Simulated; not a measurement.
# GaN (P6_3mc): Al_Ga, q = −1

Wanted: the geometry of Al_Ga at charge −1 in GaN (P6_3mc), and the states that it brings. We take a cell of 72 host atoms with 1 Ga taken out and 1 Al put in.

Method: plane-wave PAW DFT, r2SCAN; relaxation and single points of a defect supercell at fixed charge in a uniform background.

## Step 1: Set-up

The cell holds 72 atoms: 35 Ga, 36 N and 1 Al. Cell: a = 9.550 Å, b = 9.550 Å, c = 10.368 Å, α = 90.0°, β = 90.0°, γ = 120.0°. It derives from GaN (space group P6_3mc). Nearest the centre at fractional (0.444, 0.556, 0.500): Al34 at 0.00 Å, N11 at 1.95 Å, N43 at 1.95 Å, N35 at 1.95 Å, N40 at 1.95 Å, Ga9 at 3.18 Å, Ga13 at 3.18 Å, Ga41 at 3.18 Å. The cell carries charge −1.

Coordinates:

```xyz
72
Lattice="9.5498 0.0000 0.0000 -4.7749 8.2704 0.0000 0.0000 0.0000 10.3677" Properties=species:S:1:pos:R:3 pbc="T T T"
Ga    1.5916    0.9189    2.5873
Ga    0.0000    1.8379    5.1792
N     1.5916    0.9189    4.5405
N     0.0000    1.8379    1.9486
Ga    1.5916    0.9189    7.7711
Ga    0.0000    1.8379   10.3630
N     1.5916    0.9189    9.7243
N     0.0000    1.8379    7.1324
Ga    0.0000    3.6757    2.5873
Ga   -1.5916    4.5947    5.1792
N     0.0000    3.6757    4.5405
N    -1.5916    4.5947    1.9486
Ga    0.0000    3.6757    7.7711
Ga   -1.5916    4.5947   10.3630
N     0.0000    3.6757    9.7243
N    -1.5916    4.5947    7.1324
Ga   -1.5916    6.4325    2.5873
Ga   -3.1833    7.3515    5.1792
N    -1.5916    6.4325    4.5405
N    -3.1833    7.3515    1.9486
Ga   -1.5916    6.4325    7.7711
Ga   -3.1833    7.3515   10.3630
N    -1.5916    6.4325    9.7243
N    -3.1833    7.3515    7.1324
Ga    4.7749    0.9189    2.5873
Ga    3.1833    1.8379    5.1792
N     4.7749    0.9189    4.5405
N     3.1833    1.8379    1.9486
Ga    4.7749    0.9189    7.7711
Ga    3.1833    1.8379   10.3630
N     4.7749    0.9189    9.7243
N     3.1833    1.8379    7.1324
Ga    3.1833    3.6757    2.5873
Al    1.5916    4.5947    5.1792
N     3.1833    3.6757    4.5405
N     1.5916    4.5947    1.9486
Ga    3.1833    3.6757    7.7711
Ga    1.5916    4.5947   10.3630
N     3.1833    3.6757    9.7243
N     1.5916    4.5947    7.1324
Ga    1.5916    6.4325    2.5873
Ga    0.0000    7.3515    5.1792
N     1.5916    6.4325    4.5405
N     0.0000    7.3515    1.9486
Ga    1.5916    6.4325    7.7711
Ga    0.0000    7.3515   10.3630
N     1.5916    6.4325    9.7243
N     0.0000    7.3515    7.1324
Ga    7.9582    0.9189    2.5873
Ga    6.3665    1.8379    5.1792
N     7.9582    0.9189    4.5405
N     6.3665    1.8379    1.9486
Ga    7.9582    0.9189    7.7711
Ga    6.3665    1.8379   10.3630
N     7.9582    0.9189    9.7243
N     6.3665    1.8379    7.1324
Ga    6.3665    3.6757    2.5873
Ga    4.7749    4.5947    5.1792
N     6.3665    3.6757    4.5405
N     4.7749    4.5947    1.9486
Ga    6.3665    3.6757    7.7711
Ga    4.7749    4.5947   10.3630
N     6.3665    3.6757    9.7243
N     4.7749    4.5947    7.1324
Ga    4.7749    6.4325    2.5873
Ga    3.1833    7.3515    5.1792
N     4.7749    6.4325    4.5405
N     3.1833    7.3515    1.9486
Ga    4.7749    6.4325    7.7711
Ga    3.1833    7.3515   10.3630
N     4.7749    6.4325    9.7243
N     3.1833    7.3515    7.1324
```

Known beforehand: the electronic dielectric constant, (5.83, 5.83, 6.02), and the static one, (10.10, 10.10, 11.19), computed on the host (DFPT, PBEsol, on the r2SCAN cell), and a cell off the functional's own equilibrium shifts the ionic part.

The cell's shortest repeat is 9.5 Å.

The run is spin-polarised, with the moment locked to 1 μB.

## Step 2: Relaxing the atoms, r2SCAN

Random displacements of about 0.05 Å break the site symmetry at the start, so that the relaxation can reach a distorted minimum if there is one. Forces are taken at one point at (¼, ¼, ¼). The cell holds 1 electron more than the neutral one, with a uniform background that keeps it neutral on the whole. The electron count is odd, so at least one spin is unpaired; this run locks the moment at 1 μB.

Input file qm1_M1.relax/input.yaml:

```yaml
crystal:
  lattice:
    - [9.54981763, 0.0, 0.0]
    - [-4.77490882, 8.27038467, 0.0]
    - [0.0, 0.0, 10.36766323]
  atoms:
    - { symbol: Ga, position: [0.22222222, 0.11111111, 0.24955312] }
    - { symbol: Ga, position: [0.11111111, 0.22222222, 0.49955312] }
    - { symbol: "N", position: [0.22222222, 0.11111111, 0.43794688] }
    - { symbol: "N", position: [0.11111111, 0.22222222, 0.18794688] }
    - { symbol: Ga, position: [0.22222222, 0.11111111, 0.74955312] }
    - { symbol: Ga, position: [0.11111111, 0.22222222, 0.99955312] }
    - { symbol: "N", position: [0.22222222, 0.11111111, 0.93794688] }
    - { symbol: "N", position: [0.11111111, 0.22222222, 0.68794688] }
    - { symbol: Ga, position: [0.22222222, 0.44444444, 0.24955312] }
    - { symbol: Ga, position: [0.11111111, 0.55555556, 0.49955312] }
    - { symbol: "N", position: [0.22222222, 0.44444444, 0.43794688] }
    - { symbol: "N", position: [0.11111111, 0.55555556, 0.18794688] }
    - { symbol: Ga, position: [0.22222222, 0.44444444, 0.74955312] }
    - { symbol: Ga, position: [0.11111111, 0.55555556, 0.99955312] }
    - { symbol: "N", position: [0.22222222, 0.44444444, 0.93794688] }
    - { symbol: "N", position: [0.11111111, 0.55555556, 0.68794688] }
    - { symbol: Ga, position: [0.22222222, 0.77777778, 0.24955312] }
    - { symbol: Ga, position: [0.11111111, 0.88888889, 0.49955312] }
    - { symbol: "N", position: [0.22222222, 0.77777778, 0.43794688] }
    - { symbol: "N", position: [0.11111111, 0.88888889, 0.18794688] }
    - { symbol: Ga, position: [0.22222222, 0.77777778, 0.74955312] }
    - { symbol: Ga, position: [0.11111111, 0.88888889, 0.99955312] }
    - { symbol: "N", position: [0.22222222, 0.77777778, 0.93794688] }
    - { symbol: "N", position: [0.11111111, 0.88888889, 0.68794688] }
    - { symbol: Ga, position: [0.55555556, 0.11111111, 0.24955312] }
    - { symbol: Ga, position: [0.44444444, 0.22222222, 0.49955312] }
    - { symbol: "N", position: [0.55555556, 0.11111111, 0.43794688] }
    - { symbol: "N", position: [0.44444444, 0.22222222, 0.18794688] }
    - { symbol: Ga, position: [0.55555556, 0.11111111, 0.74955312] }
    - { symbol: Ga, position: [0.44444444, 0.22222222, 0.99955312] }
    - { symbol: "N", position: [0.55555556, 0.11111111, 0.93794688] }
    - { symbol: "N", position: [0.44444444, 0.22222222, 0.68794688] }
    - { symbol: Ga, position: [0.55555556, 0.44444444, 0.24955312] }
    - { symbol: Al, position: [0.44444444, 0.55555556, 0.49955312] }
    - { symbol: "N", position: [0.55555556, 0.44444444, 0.43794688] }
    - { symbol: "N", position: [0.44444444, 0.55555556, 0.18794688] }
    - { symbol: Ga, position: [0.55555556, 0.44444444, 0.74955312] }
    - { symbol: Ga, position: [0.44444444, 0.55555556, 0.99955312] }
    - { symbol: "N", position: [0.55555556, 0.44444444, 0.93794688] }
    - { symbol: "N", position: [0.44444444, 0.55555556, 0.68794688] }
    - { symbol: Ga, position: [0.55555556, 0.77777778, 0.24955312] }
    - { symbol: Ga, position: [0.44444444, 0.88888889, 0.49955312] }
    - { symbol: "N", position: [0.55555556, 0.77777778, 0.43794688] }
    - { symbol: "N", position: [0.44444444, 0.88888889, 0.18794688] }
    - { symbol: Ga, position: [0.55555556, 0.77777778, 0.74955312] }
    - { symbol: Ga, position: [0.44444444, 0.88888889, 0.99955312] }
    - { symbol: "N", position: [0.55555556, 0.77777778, 0.93794688] }
    - { symbol: "N", position: [0.44444444, 0.88888889, 0.68794688] }
    - { symbol: Ga, position: [0.88888889, 0.11111111, 0.24955312] }
    - { symbol: Ga, position: [0.77777778, 0.22222222, 0.49955312] }
    - { symbol: "N", position: [0.88888889, 0.11111111, 0.43794688] }
    - { symbol: "N", position: [0.77777778, 0.22222222, 0.18794688] }
    - { symbol: Ga, position: [0.88888889, 0.11111111, 0.74955312] }
    - { symbol: Ga, position: [0.77777778, 0.22222222, 0.99955312] }
    - { symbol: "N", position: [0.88888889, 0.11111111, 0.93794688] }
    - { symbol: "N", position: [0.77777778, 0.22222222, 0.68794688] }
    - { symbol: Ga, position: [0.88888889, 0.44444444, 0.24955312] }
    - { symbol: Ga, position: [0.77777778, 0.55555556, 0.49955312] }
    - { symbol: "N", position: [0.88888889, 0.44444444, 0.43794688] }
    - { symbol: "N", position: [0.77777778, 0.55555556, 0.18794688] }
    - { symbol: Ga, position: [0.88888889, 0.44444444, 0.74955312] }
    - { symbol: Ga, position: [0.77777778, 0.55555556, 0.99955312] }
    - { symbol: "N", position: [0.88888889, 0.44444444, 0.93794688] }
    - { symbol: "N", position: [0.77777778, 0.55555556, 0.68794688] }
    - { symbol: Ga, position: [0.88888889, 0.77777778, 0.24955312] }
    - { symbol: Ga, position: [0.77777778, 0.88888889, 0.49955312] }
    - { symbol: "N", position: [0.88888889, 0.77777778, 0.43794688] }
    - { symbol: "N", position: [0.77777778, 0.88888889, 0.18794688] }
    - { symbol: Ga, position: [0.88888889, 0.77777778, 0.74955312] }
    - { symbol: Ga, position: [0.77777778, 0.88888889, 0.99955312] }
    - { symbol: "N", position: [0.88888889, 0.77777778, 0.93794688] }
    - { symbol: "N", position: [0.77777778, 0.88888889, 0.68794688] }
  host:
    repeats: [3, 3, 2]
    atoms:
      - { symbol: Ga, position: [0.66666667, 0.33333333, 0.49910624] }
      - { symbol: Ga, position: [0.33333333, 0.66666667, 0.99910624] }
      - { symbol: "N", position: [0.66666667, 0.33333333, 0.87589376] }
      - { symbol: "N", position: [0.33333333, 0.66666667, 0.37589376] }
total_charge: -1
basis:
  ecutwfc: 500
  xc_grid: 2
hamiltonian:
  xc: r2scan
  pseudopotentials: { kind: paw, paw: { folder: soft_1 } }
kpoints:
  mp_grid: { grid: [1, 1, 1], shift: [0.25, 0.25, 0.25] }
magnetization:
  spin_polarized: true
  initial_magnetization: 1
  spin_locking: { lock_magnetization: hard }
scf:
  occupations: { method: fixed }
  max_iter: 100
output:
  forces: true
  charged_corrections:
    epsilon: [5.83, 5.83, 6.02]
    static_epsilon: [10.1, 10.1, 11.19]
    defect_position: [0.444444, 0.555556, 0.499553]
relax:
  f_tol: 0.02
  max_steps: 80
  random_displacement: { amplitude: 0.05, seed: 6160 }
checkpoint:
  write: "../qm1_M1.relax.run"
  compress: false
  write_wavefunctions: true
  write_every: 100000
```

Started as:

```console
$ dft run input.yaml --threads 4 --pin off --max-ram 15073MiB --backend cpu --events-out ev --progress --plain --runs-dir out
```

Numbers of over 12 decimals in the logs are rounded to 6 here.

Log:

```text
[... repeated set-up lines and file paths are left out, and long positions are rounded to six places ...]
Warning: This run holds its total moment fixed (magnetization.spin_locking.lock_magnetization: hard) and mixes its density by anderson or broyden (scf.mixing.algorithm, typed or taken by auto). [...]
Engine: dft, aarch64-unknown-linux-gnu
Pseudopotentials: kind: paw
Pseudopotential: Ga, paw, valence charge 13, recommended cutoff 500 eV (meta_gga), soft_1/Ga.paw
Pseudopotential: N, paw, valence charge 5, recommended cutoff 500 eV (meta_gga), soft_1/N.paw
Pseudopotential: Al, paw, valence charge 3, recommended cutoff 500 eV (meta_gga), soft_1/Al.paw
Functional definition: r2SCAN
  parameter k0 = 0.174
  parameter k1 = 0.065
  parameter a1 = 4.9479
  exchange = r2scan_x(k0 = k0, k1 = k1, a1 = a1)
  correlation = r2scan_c
Crystal: 72 atoms, lattice volume = 818.845 Å³
Basis set: ecut = 500 eV, 20899 PW (Γ), exchange–correlation on 144×144×160 points (8 copies of the dense FFT grid, shifted against one another)
Bands: 392, of which v1, the nominal top of the filled ones, is band 320 counted from 1 (319 counted from 0)
Symmetry: 1 space group operations
k-points: 1
Non-local potential: Ga, projectors of the file, l = 0: 2, l = 1: 2, l = 2: 3, l = 3: 1
Non-local potential: N, projectors of the file, l = 0: 2, l = 1: 2, l = 2: 1
Non-local potential: Al, projectors of the file, l = 0: 2, l = 1: 2, l = 2: 1
PAW form: soft (Blöchl's): semilocal exchange-correlation on the pseudo side does not see the compensation charge
PAW frozen core: Ga, regenerated for the run's functional (the file was generated under x = pbe(κ = 0.804, μ = 0.219515), c = pbe(β = 0.066725))
PAW frozen core: N, regenerated for the run's functional (the file was generated under x = pbe(κ = 0.804, μ = 0.219515), c = pbe(β = 0.066725))
PAW frozen core: Al, regenerated for the run's functional (the file was generated under x = pbe(κ = 0.804, μ = 0.219515), c = pbe(β = 0.066725))
PAW one-centre angular grid: Ga, 590 points (default); XC on 160 Gauss nodes
PAW one-centre angular grid: N, 302 points (default); XC on 160 Gauss nodes
PAW one-centre angular grid: Al, 302 points (default); XC on 160 Gauss nodes
Initial density: superposition of atomic densities (chi_scale 0.1, normalization cell, long waves kept (reshape's long-wave potential 0.11 eV rms))
Starting moments: Σ|m| = 1 μB on 72 of 72 sites
Initial wavefunctions: pseudopotential atomic-orbital guess
Functional: x = r2scan, c = r2scan; τ floored in thin density (d = 2e-4 eV/Å³)
SCF iter   1: F=—  HF=-147104.238971 eV  |F-HF|=—  |Δ(HF+E_count)|=         —  Δρ=5.65e-2 (↑5.50e-2 ↓5.65e-2)  dr2=8.64e1  dr2_τ=2.63e0  dr2_m=2.00e-2  M=1.000 μB ∫|m|=1.036 μB  β_m=1.20  ethr=3.10e-3  ⟨swp⟩=4.0  Hψ=2073  notcnv=0  defer=135
preconditioner: auto → Resta (q_TF=auto, 2.618 Å⁻¹)  ε∞=4.4  [insulator: Δε(μ)=0.803 eV  Ē_g=17.765 eV  n_scr=236 (ndim 8)  ℏωp=32.8 eV  f_vac=0.000  ε∞_Penn≈4.4]
spin=Collinear: Resta preconditioning applied to the charge; magnetization (m = ρ↑ − ρ↓) channel mixes plain (no charge-response kernel on spin).
SCF iter   2: F=—  HF=-147090.520406 eV  |F-HF|=—  |Δ(HF+E_count)|=    1.37e1  Δρ=3.55e-2 (↑3.55e-2 ↓3.51e-2)  dr2=3.04e1  dr2_τ=1.31e-1  dr2_m=6.31e-4  M=1.000 μB ∫|m|=1.092 μB  β_m=1.20  ethr=3.10e-3  ⟨swp⟩=2.0  Hψ=1481  notcnv=0  defer=130  κ⁻¹=1.0e0(r=1)
SCF iter   3: F=—  HF=-147088.516500 eV  |F-HF|=—  |Δ(HF+E_count)|=    2.00e0  Δρ=1.68e-2 (↑1.64e-2 ↓1.68e-2)  dr2=4.88e0  dr2_τ=2.98e-2  dr2_m=8.66e-4  M=1.000 μB ∫|m|=1.119 μB  β_m=1.20  ethr=3.10e-3  ⟨swp⟩=2.0  Hψ=1290  notcnv=0  defer=130  κ⁻¹=7.7e-2(r=2)
SCF iter   4: F=—  HF=-147088.639318 eV  |F-HF|=—  |Δ(HF+E_count)|=   1.23e-1  Δρ=9.46e-3 (↑9.46e-3 ↓9.30e-3)  dr2=1.56e0  dr2_τ=1.55e-2  dr2_m=2.10e-4  M=1.000 μB ∫|m|=1.111 μB  β_m=1.20  ethr=7.64e-4  ⟨swp⟩=2.0  Hψ=759  notcnv=0  defer=140  κ⁻¹=9.8e-3(r=3)
SCF iter   5: F=—  HF=-147088.579000 eV  |F-HF|=—  |Δ(HF+E_count)|=   6.03e-2  Δρ=2.22e-3 (↑2.22e-3 ↓1.93e-3)  dr2=6.60e-2  dr2_τ=5.46e-4  dr2_m=3.85e-4  M=1.000 μB ∫|m|=1.107 μB  β_m=1.20  ethr=2.44e-4  ⟨swp⟩=3.0  Hψ=1084  notcnv=0  defer=140  κ⁻¹=1.5e-4(r=4)
SCF iter   6: F=—  HF=-147088.620970 eV  |F-HF|=—  |Δ(HF+E_count)|=   4.20e-2  Δρ=1.52e-3 (↑1.22e-3 ↓1.52e-3)  dr2=2.69e-2  dr2_τ=1.51e-4  dr2_m=3.69e-4  M=1.000 μB ∫|m|=1.121 μB  β_m=1.20  ethr=1.03e-5  ⟨swp⟩=3.0  Hψ=1294  notcnv=0  defer=141  κ⁻¹=1.4e-4(r=5)
SCF iter   7: F=—  HF=-147088.640448 eV  |F-HF|=—  |Δ(HF+E_count)|=   1.95e-2  Δρ=2.77e-4 (↑2.77e-4 ↓2.65e-4)  dr2=1.46e-3  dr2_τ=1.23e-5  dr2_m=1.02e-5  M=1.000 μB ∫|m|=1.120 μB  β_m=1.20  ethr=4.20e-6  ⟨swp⟩=2.0  Hψ=1295  notcnv=0  defer=141  κ⁻¹=1.0e-5(r=6)
SCF iter   8: F=—  HF=-147088.640673 eV  |F-HF|=—  |Δ(HF+E_count)|=   2.25e-4  Δρ=1.75e-4 (↑1.66e-4 ↓1.75e-4)  dr2=3.57e-4  dr2_τ=5.53e-6  dr2_m=2.31e-6  M=1.000 μB ∫|m|=1.111 μB  β_m=1.20  ethr=2.29e-7  ⟨swp⟩=2.0  Hψ=991  notcnv=0  defer=135  κ⁻¹=3.6e-6(r=7)
SCF iter   9: F=—  HF=-147088.641308 eV  |F-HF|=—  |Δ(HF+E_count)|=   6.34e-4  Δρ=7.05e-5 (↑6.35e-5 ↓7.05e-5)  dr2=5.60e-5  dr2_τ=8.02e-7  dr2_m=6.59e-7  M=1.000 μB ∫|m|=1.113 μB  β_m=1.20  ethr=5.58e-8  ⟨swp⟩=2.0  Hψ=1291  notcnv=0  defer=138  κ⁻¹=1.1e-6(r=8)
[...]
relax step   6: F+E_penalty+E_count = -147090.51033204 eV  Δ(F+E_penalty+E_count) = -4.560e-4 eV  max|allowed force component| = 1.098e-2 eV/Å  Δτ_max = 0.0032 Å  (9 SCF iters, accepted)
NSCF: frozen V_eff on 1 k-points
the band table was solved once a step of the walk had ended and its energy, with any forces and stress, was formed, with the checks that follow a solve (2960 applications of the Hamiltonian). They found nothing against the state; [...]
iter 1 solved again at ethr=1.00e-12 eV; its pass at ethr=3.10e-3 eV (dr2=4.39e-9 eV) is discarded
SCF iter   1: F=—  HF=-147090.510332 eV  |F-HF|=—  |Δ(HF+E_count)|=         —  Δρ=4.89e-7 (↑4.89e-7 ↓4.78e-7)  dr2=4.35e-9  dr2_τ=3.40e-11  dr2_m=3.27e-11  M=1.000 μB ∫|m|=1.113 μB  β_m=1.20  ethr=1.00e-12  ⟨swp⟩=2.0  Hψ=2814  notcnv=0
SCF iter   2: F=-147090.510332 eV  HF=-147090.510332 eV  |F-HF|=1.46e-9  |Δ(HF+E_count)|=  6.98e-10  Δρ=3.63e-7 (↑3.63e-7 ↓3.63e-7)  dr2=2.54e-9  dr2_τ=1.60e-11  dr2_m=1.31e-12  M=1.000 μB ∫|m|=1.113 μB  ethr=1.00e-12  ⟨swp⟩=2.0  Hψ=1396  notcnv=0
SCF 7 converged in 2 iterations: F = -147090.510332 eV  dr2 = 2.54e-9
NSCF: frozen V_eff on 1 k-points
the band table was solved once a step of the walk had ended and its energy, with any forces and stress, was formed, with the checks that follow a solve (2226 applications of the Hamiltonian). They found nothing against the state; [...]
SCF converged after 2 iterations
Stability not checked: this state was not tested for a lower state beside it, because the mixer in use, unlike msr1, does not test its closes by its own steps (another_mixer; see scf.mixing.algorithm and scf.lower_state_search)
Magnetization: 1.0000 μB (320.0000 up, 319.0000 down)
Absolute magnetization: 1.0726 μB (∫|ρ↑−ρ↓|, with the PAW one-centre terms)
Spin contamination: 0.0003 ħ² per cell (⟨S²⟩ above its minimum at these occupations)
Per-site moments (μB) at R_I (Å): [(0.00189572, 0.802328), (0.00195316, 0.803250), (0.015063, 0.802447), [... 69 left out ...]
Free energy (F): -147090.510332 eV
Harris-Foulkes:  -147090.510332 eV  (|F-HF|=1.46e-9)
Internal energy: -147090.510332 eV  (E = F + TS)
E sigma→0 (E₀):  -147090.510332 eV
Fermi energy:    13.189795 (↑ 13.189795, ↓ 9.068369) eV
--- Per-component energies (eV) ---
  E_band       = -545.104712
  E_kinetic    = 8589.070133
  E_local      = -50656.329056  (includes V_loc(G=0)·N_el)
  E_nonlocal   = -1812.440630
  E_hartree    = 31968.562768
  E_xc         = -4163.672962
  E_vxc        = -5036.862867  (∫ρ·V_xc dr)
  E_paw        = -75550.368654  (= ΣΔE_a)
  E_vpaw       = -15840.410587  (= ΣTr[D̂ρ^β])
  E_aug_tail   = 0.000822  (compensation charges beyond the density's cutoff)
  E_vtau       = 274.742182  (kinetic-family band-sum trace: ∫τ·v_τ [+ j·A + Jᵃ·Aᵃ] dr)
  E_ewald      = -55441.351024
  E_core_change = -23.981728  (= ΣΔE_core)
  E_smearing   = -0.000000  (= −TS)
  E_closure    = 0.000000  (closes the sum)
  E_deformation_potential = -18.028820  (in the stress; not in F)
  Σ components = -147090.510332   (vs F -147090.510332, Δ=0.00e0)
--- Forces (eV/Å), atoms counted from 1 ---
  atom   1  Ga     0.00255175    -0.00358285     0.00601730
  atom   2  Ga     0.00200308     0.00244108    -0.00110893
  [... 6 atoms left out ...]
  atom   9  Ga    -0.00177635     0.00419223     0.00899547
  [... 1 atom left out ...]
  atom  11  N      0.00044156    -0.00455100    -0.00244792
  [... 1 atom left out ...]
  atom  13  Ga     0.00223588     0.00126535    -0.01092718
  [... 19 atoms left out ...]
  atom  33  Ga     0.00210380     0.00007377     0.01031871
  atom  34  Al     0.00234410    -0.00277821    -0.00178069
  atom  35  N     -0.00152491     0.00180669     0.00103929
  [... 4 atoms left out ...]
  atom  40  N     -0.00142543     0.00508707     0.00958866
  atom  41  Ga    -0.00265085     0.00061785     0.00956236
  [... 1 atom left out ...]
  atom  43  N      0.00546643     0.00028256    -0.00456732
  [... 1 atom left out ...]
  atom  45  Ga    -0.00030930    -0.00266218    -0.00918440
  [... 27 atoms left out ...]
  max |Σ_I F_I| component: 3.70e-3 eV/Å
--- Charged-cell corrections in eV (Makov–Payne, q = -1.000 e, ε = [10.100, 10.100, 11.190]) ---
  F (periodic)     = -147090.510332  (uncorrected; the corrections below are reported, never added to it)
  E_corr1          = +0.209877  (monopole, q²α_M/2ε̄L, of the cell on which ε is isotropic)
  F Makov-Payne    = -147090.300455  (F + E_corr1; no measured alignment; for a localised charge, not one spread in a band: unchecked)
  no potential alignment in this run, which stands beside a crystal: run the host's input off dft write-host-input, and read the two finished runs by dft place-levels (neither reads a slab, a wire or a sheet, whose cell leaves a vacuum)
--- Band table (eV) ---
  k-point 0 ↑: bands = ["-7.1933", "-6.9831", "-6.9689", "-6.9062", [... 384 left out ...] "18.5091", "18.7063", "18.7742", "18.9124"]
  k-point 0 ↓: bands = ["-7.1690", "-6.9595", "-6.9455", "-6.8830", [... 384 left out ...] "18.5527", "18.7365", "18.8150", "18.9466"]
--- Relaxed structure (6 steps of the walk, 5 accepted, 0 SCFs on fresh bases) ---
  F+E_penalty+E_count = -147090.51033204 eV   max|allowed force component| = 1.098e-2 eV/Å
  atoms:
    - { symbol: Ga, position: [0.222042, 0.110480, 0.249912] }
    - { symbol: Ga, position: [0.111374, 0.222491, 0.499739] }
    [... 6 atoms left out ...]
    - { symbol: Ga, position: [0.222573, 0.444073, 0.250908] }
    [... 1 atom left out ...]
    - { symbol: N, position: [0.227578, 0.446948, 0.439956] }
    [... 1 atom left out ...]
    - { symbol: Ga, position: [0.222968, 0.444193, 0.748914] }
    [... 19 atoms left out ...]
    - { symbol: Ga, position: [0.555109, 0.444042, 0.250882] }
    - { symbol: Al, position: [0.444178, 0.554871, 0.499566] }
    - { symbol: N, position: [0.552622, 0.446556, 0.440059] }
    [... 4 atoms left out ...]
    - { symbol: N, position: [0.444303, 0.554888, 0.682932] }
    - { symbol: Ga, position: [0.555046, 0.776480, 0.250935] }
    [... 1 atom left out ...]
    - { symbol: N, position: [0.552228, 0.771539, 0.440055] }
    [... 1 atom left out ...]
    - { symbol: Ga, position: [0.554932, 0.776167, 0.748866] }
    [... 27 atoms left out ...]
```

Run time: 7.9 min. Hardware: 4 threads of Arm Neoverse V1, shared host; peak memory 4.9 GiB.

[end of part 1 of 2]

[Logs are printed without paths, hosts, clocks, repeated set-up lines and the standing remarks that a program may print on its own settings, such as how far it seeks lower states.]

[Hosts, paths, dates, database ids (printed as entryN), source tags and the programs' standing remarks are cut or masked in the printed files.]

[A defect's name tells the site on which it was built; relaxed atoms can leave that site.]

[For some hosts the program warned that the k-mesh of the response run may be too coarse for force constants and the static dielectric constant; such warnings are not shown here.]
